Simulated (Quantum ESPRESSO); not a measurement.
## Moments of EuSi3Rh from a parallel start

Aim: the moments that EuSi3Rh holds when they start parallel.

Program: Quantum ESPRESSO 7.5. Level of theory: revPBE; plane waves with SSSP 1.3 efficiency PBE potentials, no spin-orbit coupling. Results are calculated unless marked as measured.

## Step 1: The starting structure

It takes space group I4mm (No. 107, tetragonal). Conventional cell: a = 4.211 Å, b = 4.211 Å, c = 9.885 Å, α = 90.00°, β = 90.00°, γ = 90.00°. Nearest to Eu lie 12 Si at 3.10 to 3.33 Å and 5 Rh at 3.34 to 3.44 Å. Nearest to Si lie 1 Rh at 2.38 Å and 4 Si at 2.58 Å and 4 Eu at 3.10 Å. Si has 2 Rh at 2.36 Å and 6 Si at 2.58 to 2.98 Å and 4 Eu at 3.17 to 3.33 Å nearest. Nearest to Rh lie 5 Si at 2.36 to 2.38 Å and 5 Eu at 3.34 to 3.44 Å. Farther neighbours are not listed.

The cell comes from Materials Project 2023-11-01, a database of computed structures, and need not be the stable phase.

The settings of this session are cheaper than careful work needs (see the inputs), so it shows what such settings give, not the properties of the crystal.

## Step 2: Start 1: ferro +

The signs are those of the starting moments on the seeded atoms, the atoms that are given a moment.

Input file pw.in:

```
&CONTROL
  calculation = 'scf'
  prefix = 'pwscf'
  outdir = './tmp'
  pseudo_dir = './pseudo'
  disk_io = 'nowf'
/
&SYSTEM
  ibrav = 0
  nat = 5
  ntyp = 3
  ecutwfc = 45
  ecutrho = 300
  nbnd = 36
  input_dft = 'revpbe'
  occupations = 'smearing'
  smearing = 'fd'
  degauss = 0.02204959
  nspin = 2
  starting_magnetization(1) = 0.4118
  starting_magnetization(2) = 0
  starting_magnetization(3) = 0
/
&ELECTRONS
  conv_thr = 1d-08
  electron_maxstep = 150
  mixing_beta = 0.3
/
ATOMIC_SPECIES
Eu    151.9640 Eu.paw.z_17.atompaw.wentzcovitch.v1.2.upf
Si     28.0850 Si.pbe-n-rrkjus_psl.1.0.0.UPF
Rh    102.9055 Rh_ONCV_PBE-1.0.oncvpsp.upf
CELL_PARAMETERS angstrom
  -2.1054127900    2.1054127900    4.9424785400
   2.1054127900   -2.1054127900    4.9424785400
   2.1054127900    2.1054127900   -4.9424785400
ATOMIC_POSITIONS crystal
Eu      0.0025952200    0.0025952200    0.0000000000
Si      0.4140647300    0.4140647300    0.0000000000
Si      0.2633481500    0.7633481500    0.5000000000
Si      0.7633481500    0.2633481500    0.5000000000
Rh      0.6546447500    0.6546447500    0.0000000000
K_POINTS automatic
10 10 10 0 0 0
```

Launch:

```console
$ OMP_NUM_THREADS=1 mpirun -n 4 pw.x -nk 4 -in pw.in > pw.out
```

The program printed:

```text
Program PWSCF v.7.5 starts

     file Eu.paw.z_17.atompaw.wentzcovitch.v1.2.upf: wavefunction(s)  6S 0P 5D 0D 4F 0F renormalized

     IMPORTANT: XC functional enforced from input :
     Exchange-correlation= REVPBE
                           (   1   4   4   4   0   0   0)
     Any further DFT definition will be discarded
     Please, verify this is what you really want

     Message from routine setup:
     using ibrav=0 with symmetry is DISCOURAGED, use correct ibrav instead

     K-points division:     npool     =       4
     Subspace diagonalization in iterative solution of the eigenvalue problem:

     G-vector sticks info
     --------------------
     sticks:   dense  smooth     PW     G-vecs:    dense   smooth      PW
     Sum        2505    1507    517                51743    24071    4859

     Using Slab Decomposition

     bravais-lattice index     =            0
     lattice parameter (alat)  =      10.9038  a.u.
     unit-cell volume          =     591.3926 (a.u.)^3
     number of atoms/cell      =            5
     number of atomic types    =            3
     number of electrons       =        46.00
     number of Kohn-Sham states=           36
     kinetic-energy cutoff     =      45.0000  Ry
     charge density cutoff     =     300.0000  Ry
     scf convergence threshold =      1.0E-08
     mixing beta               =       0.3000
     number of iterations used =            8  plain     mixing
     Exchange-correlation= REVPBE
                           (   1   4   4   4   0   0   0)

     celldm(1)=  10.903838  celldm(2)=   0.000000  celldm(3)=   0.000000
     celldm(4)=   0.000000  celldm(5)=   0.000000  celldm(6)=   0.000000

     crystal axes: (cart. coord. in units of alat)
               a(1) = (  -0.364886   0.364886   0.856573 )
               a(2) = (   0.364886  -0.364886   0.856573 )
               a(3) = (   0.364886   0.364886  -0.856573 )

     reciprocal axes: (cart. coord. in units 2 pi/alat)
               b(1) = (  0.000000  1.370292  0.583722 )
               b(2) = (  1.370292  0.000000  0.583722 )
               b(3) = (  1.370292  1.370292  0.000000 )

     PseudoPot. # 1 for Eu read from file:
     Eu.paw.z_17.atompaw.wentzcovitch.v1.2.upf
     Pseudo is Projector augmented-wave + core cor, Zval = 17.0
     Generated using ATOMPAW code
     Shape of augmentation charge: BESSEL
     Using radial grid of 1109 points,  8 beta functions with:
                l(1) =   0
                l(2) =   0
                l(3) =   1
                l(4) =   1
                l(5) =   2
                l(6) =   2
                l(7) =   3
                l(8) =   3
     Q(r) pseudized with 0 coefficients

     PseudoPot. # 2 for Si read from file:
     Si.pbe-n-rrkjus_psl.1.0.0.UPF
     Pseudo is Ultrasoft + core correction, Zval =  4.0
     Generated using "atomic" code by A. Dal Corso  v.5.1
     Using radial grid of 1141 points,  6 beta functions with:
                l(1) =   0
                l(2) =   0
                l(3) =   1
                l(4) =   1
                l(5) =   2
                l(6) =   2
     Q(r) pseudized with 0 coefficients

     PseudoPot. # 3 for Rh read from file:
     Rh_ONCV_PBE-1.0.oncvpsp.upf
     Pseudo is Norm-conserving, Zval = 17.0
     Generated using ONCVPSP code by D. R. Hamann
     Using radial grid of 1442 points,  6 beta functions with:
                l(1) =   0
                l(2) =   0
                l(3) =   1
                l(4) =   1
                l(5) =   2
                l(6) =   2

     atomic species   valence    mass     pseudopotential
     Eu               17.00   151.96400     Eu( 1.00)
     Si                4.00    28.08500     Si( 1.00)
     Rh               17.00   102.90550     Rh( 1.00)

     Starting magnetic structure
     atomic species   magnetization
     Eu              0.412
     Si              0.000
     Rh              0.000

      8 Sym. Ops. (no inversion) found

   Cartesian axes

     site n.     atom                  positions (alat units)
         1        Eu     tau(   1) = (   0.0000000   0.0000000   0.0044460  )
         2        Si     tau(   2) = (  -0.0000000  -0.0000000   0.7093532  )
         3        Si     tau(   3) = (   0.3648856  -0.0000000   0.4511537  )
         4        Si     tau(   4) = (  -0.0000000   0.3648856   0.4511537  )
         5        Rh     tau(   5) = (  -0.0000000  -0.0000000   1.1215018  )

     number of k points=   102  Fermi-Dirac smearing, width (Ry)=  0.0220

     Number of k-points >= 100: set verbosity='high' to print them.

     Dense  grid:    51743 G-vectors     FFT dimensions: (  64,  64,  64)

     Smooth grid:    24071 G-vectors     FFT dimensions: (  48,  48,  48)

     Generating pointlists ...
     new r_m :   0.2219 (alat units)  2.4192 (a.u.) for type    1
     new r_m :   0.1690 (alat units)  1.8426 (a.u.) for type    2
     new r_m :   0.1690 (alat units)  1.8426 (a.u.) for type    3

     Initial potential from superposition of free atoms

     starting charge      45.9932, renormalised to      46.0000
     Starting wfcs are   54 randomized atomic wfcs
     Checking if some PAW data can be deallocated...

     Self-consistent Calculation

     iteration #  1     ecut=    45.00 Ry     beta= 0.30
     Davidson diagonalization with overlap
     ethr =  1.00E-02,  avg # of iterations =  4.0

     total energy              =    -894.08404663 Ry
     estimated scf accuracy    <       1.16390719 Ry

     total magnetization       =     6.89 Bohr mag/cell
     absolute magnetization    =     7.05 Bohr mag/cell

     iteration #  2     ecut=    45.00 Ry     beta= 0.30
     Davidson diagonalization with overlap
     ethr =  2.53E-03,  avg # of iterations =  3.4

     total energy              =    -893.20752817 Ry
     estimated scf accuracy    <      16.30225738 Ry

     total magnetization       =     2.31 Bohr mag/cell
     absolute magnetization    =     2.38 Bohr mag/cell

     iteration #  3     ecut=    45.00 Ry     beta= 0.30
     Davidson diagonalization with overlap
     ethr =  2.53E-03,  avg # of iterations =  2.3

     total energy              =    -894.58581199 Ry
     estimated scf accuracy    <       0.77827693 Ry

     total magnetization       =     7.05 Bohr mag/cell
     absolute magnetization    =     7.25 Bohr mag/cell

     [... further iterations left out ...]

     iteration # 10     ecut=    45.00 Ry     beta= 0.30
     Davidson diagonalization with overlap
     ethr =  2.81E-08,  avg # of iterations =  2.9

     total energy              =    -894.67256328 Ry
     estimated scf accuracy    <       0.00001623 Ry

     total magnetization       =     6.55 Bohr mag/cell
     absolute magnetization    =     6.75 Bohr mag/cell

     iteration # 11     ecut=    45.00 Ry     beta= 0.30
     Davidson diagonalization with overlap
     ethr =  2.81E-08,  avg # of iterations =  1.9

     total energy              =    -894.67256593 Ry
     estimated scf accuracy    <       0.00000506 Ry

     total magnetization       =     6.55 Bohr mag/cell
     absolute magnetization    =     6.75 Bohr mag/cell

     iteration # 12     ecut=    45.00 Ry     beta= 0.30
     Davidson diagonalization with overlap
     ethr =  1.10E-08,  avg # of iterations =  1.3

     total energy              =    -894.67256644 Ry
     estimated scf accuracy    <       0.00000010 Ry

     total magnetization       =     6.55 Bohr mag/cell
     absolute magnetization    =     6.75 Bohr mag/cell

     iteration # 13     ecut=    45.00 Ry     beta= 0.30
     Davidson diagonalization with overlap
     ethr =  2.28E-10,  avg # of iterations =  4.7

     Magnetic moment per site  (integrated on atomic sphere of radius R)
     atom   1 (R=0.222)  charge= 14.8351  magn=  6.4862
     atom   2 (R=0.169)  charge=  1.8132  magn= -0.0131
     atom   3 (R=0.169)  charge=  1.7939  magn= -0.0160
     atom   4 (R=0.169)  charge=  1.7939  magn= -0.0160
     atom   5 (R=0.169)  charge= 14.3042  magn= -0.0186

     End of self-consistent calculation

     Number of k-points >= 100: set verbosity='high' to print the bands.

     the Fermi energy is    13.3022 ev

!    total energy              =    -894.67256657 Ry
     estimated scf accuracy    <          7.5E-09 Ry
     smearing contrib. (-TS)   =      -0.06864948 Ry
     internal energy E=F+TS    =    -894.60391709 Ry

     The total energy is F=E-TS. E is the sum of the following terms:
     one-electron contribution =    -190.71385129 Ry
     hartree contribution      =     123.16984312 Ry
     xc contribution           =     -62.00615013 Ry
     ewald contribution        =    -307.49139769 Ry
     one-center paw contrib.   =    -457.56236109 Ry

     total magnetization       =     6.55 Bohr mag/cell
     absolute magnetization    =     6.75 Bohr mag/cell

     convergence has been achieved in  13 iterations

=------------------------------------------------------------------------------=
   JOB DONE.
=------------------------------------------------------------------------------=
```

The job ended after 88 s (4 MPI ranks of AMD EPYC 9R45, shared host; peak memory 1.2 GiB; 5.9 min of CPU time).

Spin moment in the atom's sphere by atom:

| atom | spin moment in the atom's sphere (μB) |
| --- | --- |
| Eu1 | 6.49 |
| Si2 | -0.01 |
| Si3 | -0.02 |
| Si4 | -0.02 |
| Rh5 | -0.02 |

Numbers from this step:

```
smearing term TS       : 0.9340 eV
magnetization          : 6.549 μB
absolute magnetization : 6.745 μB
final state            : ferromagnetic
```

Spin density in the ac plane of the conventional cell at fractional y = 0.000, with atoms of Eu and Si and Rh within 0.2 Å of it.

Ten even steps from '_' (0.0 e/Å³) to '@' (7.7 e/Å³), each cell a mean:
```
##==..__________________::**
....______________________..
____________________________
____________________________
____________________________
____________________________
____________________________
____________________________
____________________________
____________________________
____________________________
____________________________
____________________________
____________________________
____________________________
____________________________
____________________________
____________________________
____________________________
____________________________
____________________________
____________________________
==::____________________..--
@@**::__________________--%%
```
Columns run along a (4.2 Å), rows up along c (9.9 Å), edges of the conventional cell, whose origin can differ from the input's. Atoms in or near the plane, at fractional coordinates: Eu at (0.00, 0.00), Si at (0.00, 0.41), Si at (0.50, 0.26), Si at (0.50, 0.76), Rh at (0.00, 0.65).

Valence density in the ac plane of the conventional cell at fractional y = 0.000, with atoms of Eu and Si and Rh within 0.2 Å of it. It is the smooth field of the valence electrons, not physical close to the nuclei.

Values in e/Å³, 24 rows by 14 columns, each cell a mean:
```
 8  6  3  1  0  0  0  0  0  0  0  1  4  7
 3  2  1  0  0  0  0  0  0  0  0  1  1  3
 0  0  0  0  0  0  0  0  0  0  0  0  0  0
 0  0  0  0  0  0  0  0  0  0  0  0  0  0
 0  0  0  0  0  0  0  0  0  0  0  0  0  0
 1  0  0  0  0  0  0  1  0  0  0  0  0  1
 5  3  1  1  1  0  0  0  0  0  1  1  2  4
 8  7  3  1  0  0  0  0  0  0  1  2  5  8
 7  8  4  1  0  0  0  0  0  0  0  2  6  8
 6  4  2  0  0  0  0  0  0  0  0  1  3  5
 1  1  0  0  0  0  0  0  0  0  0  0  1  1
 1  0  0  0  0  0  0  0  0  0  0  0  0  1
 0  0  0  0  0  0  0  0  0  0  0  0  0  0
 1  0  0  0  0  0  0  0  0  0  0  0  0  0
 0  0  0  0  0  0  0  0  0  0  0  0  0  0
 0  0  0  0  0  0  0  0  0  0  0  0  0  0
 0  0  0  0  0  0  0  0  0  0  0  0  0  0
 0  0  0  0  0  0  0  1  0  0  0  0  0  0
 0  0  0  0  0  0  0  0  0  0  0  0  0  0
 0  0  0  0  0  0  0  0  0  0  0  0  0  0
 0  0  0  0  0  0  0  0  0  0  0  0  0  0
 1  1  0  0  0  0  0  0  0  0  0  0  1  1
 6  4  2  1  0  0  0  0  0  0  0  1  3  5
10  8  3  1  0  0  0  0  0  0  0  2  5  9
```
Columns run along a (4.2 Å), rows up along c (9.9 Å), edges of the conventional cell, whose origin can differ from the input's. Atoms in or near the plane, at fractional coordinates: Eu at (0.00, 0.00), Si at (0.00, 0.41), Si at (0.50, 0.26), Si at (0.50, 0.76), Rh at (0.00, 0.65).

## Step 3: Start 2: no spin polarisation

Changes to pw.in since step 2:

```diff
@@ -13,3 +13,3 @@
   ecutrho = 300
-  nbnd = 36
+  nbnd = 32
   input_dft = 'revpbe'
@@ -18,6 +18,2 @@
   degauss = 0.02204959
-  nspin = 2
-  starting_magnetization(1) = 0.4118
-  starting_magnetization(2) = 0
-  starting_magnetization(3) = 0
 /
```

The program printed:

```text
[banner, memory and clock lines left out]
Program PWSCF v.7.5 starts

     file Eu.paw.z_17.atompaw.wentzcovitch.v1.2.upf: wavefunction(s)  6S 0P 5D 0D 4F 0F renormalized

     IMPORTANT: XC functional enforced from input :
     Exchange-correlation= REVPBE
                           (   1   4   4   4   0   0   0)
     Any further DFT definition will be discarded
     Please, verify this is what you really want

     Message from routine setup:
     using ibrav=0 with symmetry is DISCOURAGED, use correct ibrav instead

     bravais-lattice index     =            0
     lattice parameter (alat)  =      10.9038  a.u.
     unit-cell volume          =     591.3926 (a.u.)^3
     number of atoms/cell      =            5
     number of atomic types    =            3
     number of electrons       =        46.00
     number of Kohn-Sham states=           32
     kinetic-energy cutoff     =      45.0000  Ry
     charge density cutoff     =     300.0000  Ry
     scf convergence threshold =      1.0E-08
     mixing beta               =       0.3000
     number of iterations used =            8  plain     mixing
     Exchange-correlation= REVPBE
                           (   1   4   4   4   0   0   0)

     celldm(1)=  10.903838  celldm(2)=   0.000000  celldm(3)=   0.000000
     celldm(4)=   0.000000  celldm(5)=   0.000000  celldm(6)=   0.000000

     crystal axes: (cart. coord. in units of alat)
               a(1) = (  -0.364886   0.364886   0.856573 )
               a(2) = (   0.364886  -0.364886   0.856573 )
               a(3) = (   0.364886   0.364886  -0.856573 )

     reciprocal axes: (cart. coord. in units 2 pi/alat)
               b(1) = (  0.000000  1.370292  0.583722 )
               b(2) = (  1.370292  0.000000  0.583722 )
               b(3) = (  1.370292  1.370292  0.000000 )

     PseudoPot. # 1 for Eu read from file:
     Eu.paw.z_17.atompaw.wentzcovitch.v1.2.upf
     Pseudo is Projector augmented-wave + core cor, Zval = 17.0

     PseudoPot. # 2 for Si read from file:
     Si.pbe-n-rrkjus_psl.1.0.0.UPF
     Pseudo is Ultrasoft + core correction, Zval =  4.0

     PseudoPot. # 3 for Rh read from file:
     Rh_ONCV_PBE-1.0.oncvpsp.upf
     Pseudo is Norm-conserving, Zval = 17.0

     atomic species   valence    mass     pseudopotential
     Eu               17.00   151.96400     Eu( 1.00)
     Si                4.00    28.08500     Si( 1.00)
     Rh               17.00   102.90550     Rh( 1.00)

      8 Sym. Ops. (no inversion) found

   Cartesian axes

     site n.     atom                  positions (alat units)
         1        Eu     tau(   1) = (   0.0000000   0.0000000   0.0044460  )
         2        Si     tau(   2) = (  -0.0000000  -0.0000000   0.7093532  )
         3        Si     tau(   3) = (   0.3648856  -0.0000000   0.4511537  )
         4        Si     tau(   4) = (  -0.0000000   0.3648856   0.4511537  )
         5        Rh     tau(   5) = (  -0.0000000  -0.0000000   1.1215018  )

     number of k points=   102  Fermi-Dirac smearing, width (Ry)=  0.0220

     Number of k-points >= 100: set verbosity='high' to print them.

     Dense  grid:    51743 G-vectors     FFT dimensions: (  64,  64,  64)

     Smooth grid:    24071 G-vectors     FFT dimensions: (  48,  48,  48)

     Initial potential from superposition of free atoms

     starting charge      45.9932, renormalised to      46.0000
     Starting wfcs are   54 randomized atomic wfcs
     Checking if some PAW data can be deallocated...

     Self-consistent Calculation

     iteration #  1     ecut=    45.00 Ry     beta= 0.30
     Davidson diagonalization with overlap
     ethr =  1.00E-02,  avg # of iterations =  2.3

     total energy              =    -892.85483337 Ry
     estimated scf accuracy    <       2.36597273 Ry

     iteration #  2     ecut=    45.00 Ry     beta= 0.30
     Davidson diagonalization with overlap
     ethr =  5.14E-03,  avg # of iterations = 10.6

     total energy              =    -893.69846511 Ry
     estimated scf accuracy    <      31.27627432 Ry

     [... further iterations left out ...]

     iteration # 15     ecut=    45.00 Ry     beta= 0.30
     Davidson diagonalization with overlap
     ethr =  2.23E-10,  avg # of iterations =  2.9

     total energy              =    -894.31521169 Ry
     estimated scf accuracy    <       0.00000005 Ry

     iteration # 16     ecut=    45.00 Ry     beta= 0.30
     Davidson diagonalization with overlap
     ethr =  1.15E-10,  avg # of iterations =  1.8

     End of self-consistent calculation

     Number of k-points >= 100: set verbosity='high' to print the bands.

     the Fermi energy is    13.3138 ev

!    total energy              =    -894.31521169 Ry
     estimated scf accuracy    <          1.4E-09 Ry
     smearing contrib. (-TS)   =      -0.23361233 Ry
     internal energy E=F+TS    =    -894.08159936 Ry

     The total energy is F=E-TS. E is the sum of the following terms:
     one-electron contribution =    -190.13404663 Ry
     hartree contribution      =     122.77308368 Ry
     xc contribution           =     -60.99428697 Ry
     ewald contribution        =    -307.49139769 Ry
     one-center paw contrib.   =    -458.23495175 Ry

     convergence has been achieved in  16 iterations
```

The job ended after 53 s (4 MPI ranks; peak memory 0.98 GiB; 3.5 min of CPU time).

This step gave:

* smearing term TS: 3.178 eV
* final state: non-magnetic (no spin polarisation)

## Step 4: A faulty input

One input was spoiled on purpose, to see how the program answers.

Changes to pw.in since step 3:

```diff
@@ -13,3 +13,3 @@
   ecutrho = 300
-  nbnd = 32
+  nbnd = 36
   input_dft = 'revpbe'
@@ -18,2 +18,7 @@
   degauss = 0.02204959
+  nspin = 2
+  tot_magnetization = 400
+  starting_magnetization(1) = 0.4118
+  starting_magnetization(2) = 0
+  starting_magnetization(3) = 0
 /
@@ -21,3 +26,3 @@
   conv_thr = 1d-08
-  electron_maxstep = 150
+  electron_maxstep = 60
   mixing_beta = 0.3
```

The program printed:

```text
     [... lines left out ...]
Program PWSCF v.7.5 starts
     [... lines left out ...]
     Error in routine setup (1):
     too few spin up bands
 %%%%%%%%%%%%%%%%%%%%%%%%%%%%%%%%%%%%%%%%%%%%%%%%%%%%%%%%%%%%%%%%%%%%%%%%%%%%%%
     stopping ...
```

The job ended after 0.74 s (4 MPI ranks; peak memory 0.08 GiB).

The input was rejected at the start.

The program's message: “setup (1): too few spin up bands”

The fault put into the input: tot_magnetization larger than the electron count.

## Step 5: Ranking

An order is kept where moments of 0.15 μB or more survive with the typed signs; meshes match where a doubled cell samples the same k points as the first cell.

Orders:

| start | final state | typed order kept | energy over the lowest (meV a seeded atom) | largest site moment (μB) | net moment (μB a cell of the first run) | mesh matched | CPU time (s) |
| --- | --- | --- | --- | --- | --- | --- | --- |
| ferro + | ferromagnetic | yes | 0 | 6.486 | 6.549 | yes | 352.9 |
| no spin polarisation | non-magnetic | - | 4862 | 0 | 0 | yes | 210.3 |

(Part 1 of 2 ends here.)

[Logs and program files are shortened in this print: banners, set-up blocks, solver, clock and traceback lines can be left out without a mark of their own.]

[Logs are printed without paths, hosts, clocks, repeated set-up lines and the standing remarks that a program may print on its own settings, such as how far it seeks lower states.]

[Hosts, paths, dates, database ids (printed as entryN), source tags and the programs' standing remarks are cut or masked in the printed files.]

[Where a cell is said to come from a database of computed structures, the database is the Materials Project.]
